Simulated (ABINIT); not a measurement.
# CsI (Pm-3m): G0W0 with ABINIT, start to end

Wanted: ground state, empty states, screening and self-energy for CsI (Pm-3m).

Method: PBE and many-body steps on it, plane waves, in ABINIT 10.8.3.

## Step 1: Set-up

The structure is cubic, space group Pm-3m (No. 221). Conventional cell: a = 4.567 Å, b = 4.567 Å, c = 4.567 Å, α = 90.00°, β = 90.00°, γ = 90.00°. Cs has 8 I at 3.95 Å nearest. Nearest to I lie 8 Cs at 3.95 Å. Farther neighbours and most contacts between anions are not listed.

As a file:

```cif
data_structure
_symmetry_space_group_name_H-M 'Pm-3m'
_symmetry_Int_Tables_number 221
_cell_length_a 4.5667
_cell_length_b 4.5667
_cell_length_c 4.5667
_cell_angle_alpha 90.000
_cell_angle_beta 90.000
_cell_angle_gamma 90.000
_cell_volume 95.24
loop_
_atom_site_label
_atom_site_type_symbol
_atom_site_symmetry_multiplicity
_atom_site_Wyckoff_symbol
_atom_site_fract_x
_atom_site_fract_y
_atom_site_fract_z
_atom_site_occupancy
Cs1 Cs 1 a 0.00000 0.00000 0.00000 1
I1 I 1 b 0.50000 0.50000 0.50000 1
```

The cell and positions come from the Crystallography Open Database and are kept as given unless a step says otherwise. Spin-orbit coupling is left out unless a step names it.

## Step 2: Ground state

This step: ABINIT 10.8.3; DFT, PBE, plane waves, norm-conserving pseudopotentials.

The ground-state density comes first.

Contents of run.abi:

```
acell 3*1.0 Angstrom
rprim 
  4.566700000000 0.000000000000 0.000000000000
  0.000000000000 4.566700000000 0.000000000000
  0.000000000000 0.000000000000 4.566700000000
ntypat 2
znucl 55 53
natom 2
typat 1 2
xred 
  0.000000000000 0.000000000000 0.000000000000
  0.500000000000 0.500000000000 0.500000000000
pp_dirpath "pseudos"
pseudos "Cs.upf, I.upf"
ecut 31
ngkpt 4 4 4
nshiftk 1
shiftk 0 0 0
kptopt 1
chksymbreak 0
nband 13
occopt 1
tolvrs 1e-10
nstep 60
prtwf 0
optforces 0
optstress 0
indata_prefix "in"
outdata_prefix "out"
tmpdata_prefix "tmp"
```

Run with:

```bash
OMP_NUM_THREADS=1 mpirun -n 8 abinit run.abi > log
```

Numbers of over 12 decimals in the logs are rounded to 6 here.

Output:

```text
.Version 10.8.3 of ABINIT. v10.8.2 released Aug 2026.

 Symmetries : space group Pm -3 m (#221); Bravais cP (primitive cubic)
================================================================================
 Values of the parameters that define the memory need of the present run
     intxc =       0    ionmov =       0      iscf =       7    lmnmax =       8
     lnmax =       8     mgfft =      45  mpssoang =       4    mqgrid =    3001
     natom =       2  nloc_mem =       1    nspden =       1   nspinor =       1
    nsppol =       1      nsym =      48    n1xccc =    2501    ntypat =       2
    occopt =       1   xclevel =       2
-    mband =          13        mffmem =           1         mkmem =           2
       mpw =        5320          nfft =       91125          nkpt =          10
================================================================================
  Rough estimation (10% accuracy) of disk space for files :
================================================================================

--------------------------------------------------------------------------------
------------- Echo of variables that govern the present computation ------------
--------------------------------------------------------------------------------
 -outvars: echo values of preprocessed input variables --------
            acell      1.8897261259E+00  1.8897261259E+00  1.8897261259E+00 Bohr

      chksymbreak           0
             ecut      3.10000000E+01 Hartree
-          fftalg         312

              ixc     -101130
              kpt      0.00000000E+00  0.00000000E+00  0.00000000E+00
                       2.50000000E-01  0.00000000E+00  0.00000000E+00
                       5.00000000E-01  0.00000000E+00  0.00000000E+00
                       2.50000000E-01  2.50000000E-01  0.00000000E+00
                       5.00000000E-01  2.50000000E-01  0.00000000E+00
                       5.00000000E-01  5.00000000E-01  0.00000000E+00
                       2.50000000E-01  2.50000000E-01  2.50000000E-01
                       5.00000000E-01  2.50000000E-01  2.50000000E-01
                       5.00000000E-01  5.00000000E-01  2.50000000E-01
                       5.00000000E-01  5.00000000E-01  5.00000000E-01
         kptrlatt        4    0    0      0    4    0      0    0    4
          kptrlen      3.45192492E+01
P           mkmem           2
            natom           2
            nband          13
            ngfft          45      45      45
             nkpt          10
            nstep          60
             nsym          48
           ntypat           2
              occ      2.000000  2.000000  2.000000  2.000000  2.000000  2.000000
                       2.000000  2.000000  0.000000  0.000000  0.000000  0.000000
                       0.000000
        optforces           0
        optstress           0
            prtwf           0
            rprim      4.5667000000E+00  0.0000000000E+00  0.0000000000E+00
                       0.0000000000E+00  4.5667000000E+00  0.0000000000E+00
[...]
spgroup         221

           tolvrs      1.00000000E-10

             xred      0.0000000000E+00  0.0000000000E+00  0.0000000000E+00
[...]
znucl       55.00000   53.00000

================================================================================

 chkinp: Checking input parameters for consistency.

================================================================================
== DATASET  1 ==================================================================
-   mpi_nproc: 8, omp_nthreads: 1 (-1 if OMP is not activated)
-    --> not optimal distribution: autoparal keyword recommended in input file <--

--- !DatasetInfo
iteration_state: {dtset: 1, }
dimensions: {natom: 2, nkpt: 10, mband: 13, nsppol: 1, nspinor: 1, nspden: 1, mpw: 5320, }
cutoff_energies: {ecut:  31.0, pawecutdg:  -1.0, }
electrons: {nelect:   1.60000000E+01, charge:   0.00000000E+00, occopt:   1.00000000E+00, tsmear:   1.00000000E-02, }

 Real(R)+Recip(G) space primitive vectors, cartesian coordinates (Bohr,Bohr^-1):
 R(1)=  8.6298123  0.0000000  0.0000000  G(1)=  0.1158774  0.0000000  0.0000000
 R(2)=  0.0000000  8.6298123  0.0000000  G(2)=  0.0000000  0.1158774  0.0000000
 R(3)=  0.0000000  0.0000000  8.6298123  G(3)=  0.0000000  0.0000000  0.1158774
 Unit cell volume ucvol=  6.4269371E+02 bohr^3
 Angles (23,13,12)=  9.00000000E+01  9.00000000E+01  9.00000000E+01 degrees

 getcut: wavevector=  0.0000  0.0000  0.0000  ngfft=  45  45  45
         ecut(hartree)=     31.000   => boxcut(ratio)=   2.03425

--- Pseudopotential description ------------------------------------------------
- Cs Generated using ONCVPSP code by D. R. Hamann
- 55.00000   9.00000  171031                  znucl, zion, pspdat
12 -101130 3 -1 2414                          pspcod,pspxc,lmax,lloc,mmax
     nproj     2     2     2     2
  pspatm : epsatm=   22.81663564
         --- l  ekb(1:nproj) -->
[...]
pspatm: atomic psp has been read  and splines computed

- I Generated using ONCVPSP code by D. R. Hamann
- 53.00000   7.00000  171031                  znucl, zion, pspdat
12 -101130 2 -1 1196                          pspcod,pspxc,lmax,lloc,mmax
     nproj     2     2     2     0
  pspatm : epsatm=   19.17056757
         --- l  ekb(1:nproj) -->
[...]
2    4.134838    0.711910
 pspatm: atomic psp has been read  and splines computed

   6.71795251E+02                                ecore*ucvol(ha*bohr**3)
--------------------------------------------------------------------------------

_setup2: Arith. and geom. avg. npw (full set) are    5296.047    5296.008

================================================================================

--- !BeginCycle
iteration_state: {dtset: 1, }
solver: {iscf: 7, nstep: 60, nline: 4, wfoptalg: 0, }
tolerances: {tolvrs: 1.00E-10, }

     iter   Etot(hartree)      deltaE(h)  residm     vres2
 ETOT  1  -36.409372414613    -3.641E+01 1.603E-02 7.945E+01
 ETOT  2  -36.426373695827    -1.700E-02 7.998E-04 2.697E+00
 ETOT  3  -36.426507158467    -1.335E-04 7.483E-04 2.923E-01
 ETOT  4  -36.426522400633    -1.524E-05 2.651E-04 9.044E-03
 ETOT  5  -36.426523025049    -6.244E-07 1.443E-04 1.939E-04
 ETOT  6  -36.426523056510    -3.146E-08 5.349E-05 7.819E-06
 ETOT  7  -36.426523059484    -2.973E-09 2.756E-05 1.104E-07
 ETOT  8  -36.426523059788    -3.039E-10 1.861E-05 4.914E-09
 ETOT  9  -36.426523059821    -3.288E-11 1.194E-05 2.615E-09
 ETOT 10  -36.426523059826    -5.315E-12 2.165E-05 1.860E-10
 ETOT 11  -36.426523059826     9.948E-14 1.420E-05 8.099E-11

 At SCF step   11       vres2   =  8.10E-11 < tolvrs=  1.00E-10 =>converged.

--- !ResultsGS
iteration_state: {dtset: 1, }
comment   : Summary of ground state results
lattice_vectors:
- [  8.6298123,   0.0000000,   0.0000000, ]
- [  0.0000000,   8.6298123,   0.0000000, ]
- [  0.0000000,   0.0000000,   8.6298123, ]
lattice_lengths: [   8.62981,    8.62981,    8.62981, ]
lattice_angles: [ 90.000,  90.000,  90.000, ] # degrees, (23, 13, 12)
lattice_volume:   6.4269371E+02
convergence: {deltae:  9.948E-14, res2:  8.099E-11, residm:  1.420E-05, diffor:  0.000E+00, }
etotal    :  -3.64265231E+01
entropy   :   0.00000000E+00
fermie    :   5.05862538E-02
cartesian_stress_tensor: null
pressure_GPa: null
xred      :
- [  0.0000E+00,   0.0000E+00,   0.0000E+00, Cs]
- [  5.0000E-01,   5.0000E-01,   5.0000E-01,  I]
cartesian_forces: null
force_length_stats: {min: null, max: null, mean: null, }

 Integrated electronic density in atomic spheres:
 ------------------------------------------------
 Atom  Sphere_radius  Integrated_density
    1        2.00000          4.46203383
    2        2.00000          2.89347394
================================================================================

 ----iterations are completed or convergence reached----

 Mean square residual over all n,k,spin=   13.438E-08; max=  14.201E-06
 reduced coordinates (array xred) for    2 atoms
       0.000000000000      0.000000000000      0.000000000000
       0.500000000000      0.500000000000      0.500000000000
 rms dE/dt=  0.0000E+00; max dE/dt=  0.0000E+00; dE/dt below (all hartree)
    1       0.000000000000      0.000000000000      0.000000000000
    2       0.000000000000      0.000000000000      0.000000000000

 cartesian coordinates (angstrom) at end:
    1      0.000000     0.000000     0.000000
    2      2.283350     2.283350     2.283350
 length scales=  1.889726125908  1.889726125908  1.889726125908 bohr
              =  1.000000000000  1.000000000000  1.000000000000 angstroms
 prteigrs : about to open file out_EIG
 Fermi (or HOMO) energy (hartree) =   0.05059   Average Vxc (hartree)=  -0.28714
 Eigenvalues (hartree) for nkpt=  10  k points:
 kpt#   1, nband= 13, wtk=  0.01563, kpt=  0.0000  0.0000  0.0000 (reduced coord)
  -0.69853   -0.34094   -0.20967   -0.20967   -0.20967    0.04743    0.04743    0.04743
   0.19327    0.20470    0.20470    0.33663    0.33663
 prteigrs : prtvol=0 or 1, do not print more k-points.

--- !EnergyTerms
iteration_state     : {dtset: 1, }
comment             : Components of total free energy in Hartree
kinetic             :  8.35023050457694E+00
hartree             :  4.04658032339050E+00
xc                  : -1.09038197485018E+01
Ewald energy        : -2.72249608835930E+01
psp_core            :  1.04528057630012E+00
local_psp           : -1.69333589350831E+01
non_local_psp       :  5.19352510308438E+00
total_energy        : -3.64265230598259E+01
total_energy_eV     : -9.91216188579056E+02
band_energy         : -3.19734720522822E+00

== END DATASET(S) ==============================================================
================================================================================

 -outvars: echo values of variables after computation  --------
           etotal     -3.6426523060E+01
            nband          13
             nkpt          10
          spgroup         221
 [... the other variables as echoed above ...]

 Calculation completed.
```

It took 5.7 s on 8 MPI ranks of AMD EPYC 9R45, shared host; peak memory 0.72 GiB; 43 s of CPU time.

This step gave:

```
total energy               : -991.2162 eV
gap                        : 3.883 eV
k of the valence top       : 0.5, 0.5, 0
k of the conduction bottom : 0, 0, 0
least direct gap           : 3.969 eV
```

The gap is indirect, with the least direct gap 0.09 eV higher.

## Step 3: Empty states on the mesh, 4×4×4 mesh, 128 bands

The sums over transitions need many empty states on a uniform mesh; this step solves for them.

Edit run.abi of step 2 so:

```diff
@@ -20,9 +20,10 @@
 chksymbreak 0
-nband 13
-occopt 1
-tolvrs 1e-10
+iscf -2
+irdden 1
+istwfk *1
+nband 128
+nbdbuf 10
+tolwfr 1e-09
 nstep 60
-prtwf 0
-optforces 0
-optstress 0
+prtvol 0
 indata_prefix "in"
```

Output:

```text
.Version 10.8.3 of ABINIT. v10.8.2 released Aug 2026.

 Symmetries : space group Pm -3 m (#221); Bravais cP (primitive cubic)
[... echo of the input left out ...]
== DATASET  1 ==================================================================
-   mpi_nproc: 8, omp_nthreads: 1 (-1 if OMP is not activated)
-    --> not optimal distribution: autoparal keyword recommended in input file <--

--- !DatasetInfo
iteration_state: {dtset: 1, }
dimensions: {natom: 2, nkpt: 10, mband: 128, nsppol: 1, nspinor: 1, nspden: 1, mpw: 5400, }
cutoff_energies: {ecut:  31.0, pawecutdg:  -1.0, }
electrons: {nelect:   1.60000000E+01, charge:   0.00000000E+00, occopt:   1.00000000E+00, tsmear:   1.00000000E-02, }

 Real(R)+Recip(G) space primitive vectors, cartesian coordinates (Bohr,Bohr^-1):
 R(1)=  8.6298123  0.0000000  0.0000000  G(1)=  0.1158774  0.0000000  0.0000000
 R(2)=  0.0000000  8.6298123  0.0000000  G(2)=  0.0000000  0.1158774  0.0000000
 R(3)=  0.0000000  0.0000000  8.6298123  G(3)=  0.0000000  0.0000000  0.1158774
 Unit cell volume ucvol=  6.4269371E+02 bohr^3
 Angles (23,13,12)=  9.00000000E+01  9.00000000E+01  9.00000000E+01 degrees

 getcut: wavevector=  0.0000  0.0000  0.0000  ngfft=  45  45  45
         ecut(hartree)=     31.000   => boxcut(ratio)=   2.03425

--- Pseudopotential description ------------------------------------------------
- Cs Generated using ONCVPSP code by D. R. Hamann
- 55.00000   9.00000  171031                  znucl, zion, pspdat
12 -101130 3 -1 2414                          pspcod,pspxc,lmax,lloc,mmax
     nproj     2     2     2     2
  pspatm : epsatm=   22.81663564
         --- l  ekb(1:nproj) -->
             0    6.176104    0.756334
             1    6.263084    0.786397
             2    3.737592    0.906929
[...]
pspatm: atomic psp has been read  and splines computed

- I Generated using ONCVPSP code by D. R. Hamann
- 53.00000   7.00000  171031                  znucl, zion, pspdat
12 -101130 2 -1 1196                          pspcod,pspxc,lmax,lloc,mmax
     nproj     2     2     2     0
  pspatm : epsatm=   19.17056757
         --- l  ekb(1:nproj) -->
[...]
pspatm: atomic psp has been read  and splines computed

--------------------------------------------------------------------------------

================================================================================
 prteigrs : about to open file out_EIG
 Non-SCF case, kpt    1 (  0.00000  0.00000  0.00000), residuals and eigenvalues=
  7.15E-10  2.49E-10  2.39E-10  5.73E-10  7.15E-10  2.37E-10  3.81E-10  6.83E-10
  8.54E-10  2.37E-10  4.64E-10  2.68E-10  3.91E-10  7.58E-10  2.56E-10  5.00E-10
  2.12E-10  7.58E-10  9.83E-10  1.32E-10  4.39E-10  6.69E-10  1.99E-10  3.51E-10
[...]
-6.9853E-01 -3.4094E-01 -2.0967E-01 -2.0967E-01 -2.0967E-01  4.7430E-02
  4.7430E-02  4.7430E-02  1.9327E-01  2.0470E-01  2.0470E-01  3.3663E-01
  3.3663E-01  3.3663E-01  4.2726E-01  4.2726E-01  4.7388E-01  4.7388E-01
[...]
2.2188E+00  2.2296E+00  2.2296E+00  2.2296E+00  2.2328E+00  2.2328E+00
  2.2328E+00  2.2819E+00  2.2819E+00  2.2820E+00  2.2927E+00  2.2927E+00
  2.2941E+00  2.3012E+00
 prteigrs : prtvol=0 or 1, do not print more k-points.

--- !ResultsGS
iteration_state: {dtset: 1, }
comment   : Summary of ground state results
lattice_vectors:
- [  8.6298123,   0.0000000,   0.0000000, ]
- [  0.0000000,   8.6298123,   0.0000000, ]
- [  0.0000000,   0.0000000,   8.6298123, ]
lattice_lengths: [   8.62981,    8.62981,    8.62981, ]
lattice_angles: [ 90.000,  90.000,  90.000, ] # degrees, (23, 13, 12)
lattice_volume:   6.4269371E+02
convergence: {deltae:  0.000E+00, res2:  0.000E+00, residm:  9.983E-10, diffor:  0.000E+00, }
etotal    :  -3.64265231E+01
entropy   :   0.00000000E+00
fermie    :   5.05862538E-02
cartesian_stress_tensor: null
pressure_GPa: null
xred      :
- [  0.0000E+00,   0.0000E+00,   0.0000E+00, Cs]
- [  5.0000E-01,   5.0000E-01,   5.0000E-01,  I]
cartesian_forces: null
force_length_stats: {min: null, max: null, mean: null, }

 Integrated electronic density in atomic spheres:
 ------------------------------------------------
 Atom  Sphere_radius  Integrated_density
[...]
================================================================================

 ----iterations are completed or convergence reached----

 Mean square residual over all n,k,spin=   46.048E-11; max=  99.831E-11
 reduced coordinates (array xred) for    2 atoms
       0.000000000000      0.000000000000      0.000000000000
       0.500000000000      0.500000000000      0.500000000000

 cartesian coordinates (angstrom) at end:
    1      0.000000     0.000000     0.000000
    2      2.283350     2.283350     2.283350
 length scales=  1.889726125908  1.889726125908  1.889726125908 bohr
              =  1.000000000000  1.000000000000  1.000000000000 angstroms
 prteigrs : about to open file out_EIG
 Eigenvalues (hartree) for nkpt=  10  k points:
 kpt#   1, nband=128, wtk=  0.01563, kpt=  0.0000  0.0000  0.0000 (reduced coord)
[...]
2.21881    2.21881    2.21881    2.22958    2.22958    2.22958    2.23282    2.23282
   2.23282    2.28194    2.28194    2.28200    2.29267    2.29267    2.29408    2.30117
 prteigrs : prtvol=0 or 1, do not print more k-points.

== END DATASET(S) ==============================================================
================================================================================

 -outvars: echo values of variables after computation  --------
            nband         128
             nkpt          10
          spgroup         221
 [... the other variables as echoed above ...]

 Calculation completed.
```

It took 39 s on 8 MPI ranks; peak memory 0.7 GiB; 5.1 min of CPU time.

Numbers from this step:

```
gap                                                           : 3.883 eV
k of the valence top                                          : 0.5, 0.5, 0
k of the conduction bottom                                    : 0, 0, 0
least direct gap                                              : 3.969 eV
k points computed                                             : 10
lowest point of the top converged band, above the valence top : 56.3553 eV
```

On this mesh the gap is 3.883 eV.

[end of part 1 of 2]

[Paths, hosts, dates, memory and timing lines, banners, echoed tables and standing remarks are left out of the program output.]

[Logs are printed without paths, hosts, clocks, repeated set-up lines and the standing remarks that a program may print on its own settings, such as how far it seeks lower states.]

[Runs of the session that timed out or met a known fault of the program may be left out.]

[Hosts, paths, dates, database ids (printed as entryN), source tags and the programs' standing remarks are cut or masked in the printed files.]

[G0W0 gaps are taken among the corrected bands and points alone; a level outside them can change the order at an edge.]

[Where the unnamed code stands beside ABINIT at settings called matched, ABINIT's density can come from a denser mesh and the files from another edition; pairs whose starting gaps differed by over 0.03 eV were left out, so agreement reads better than it is.]
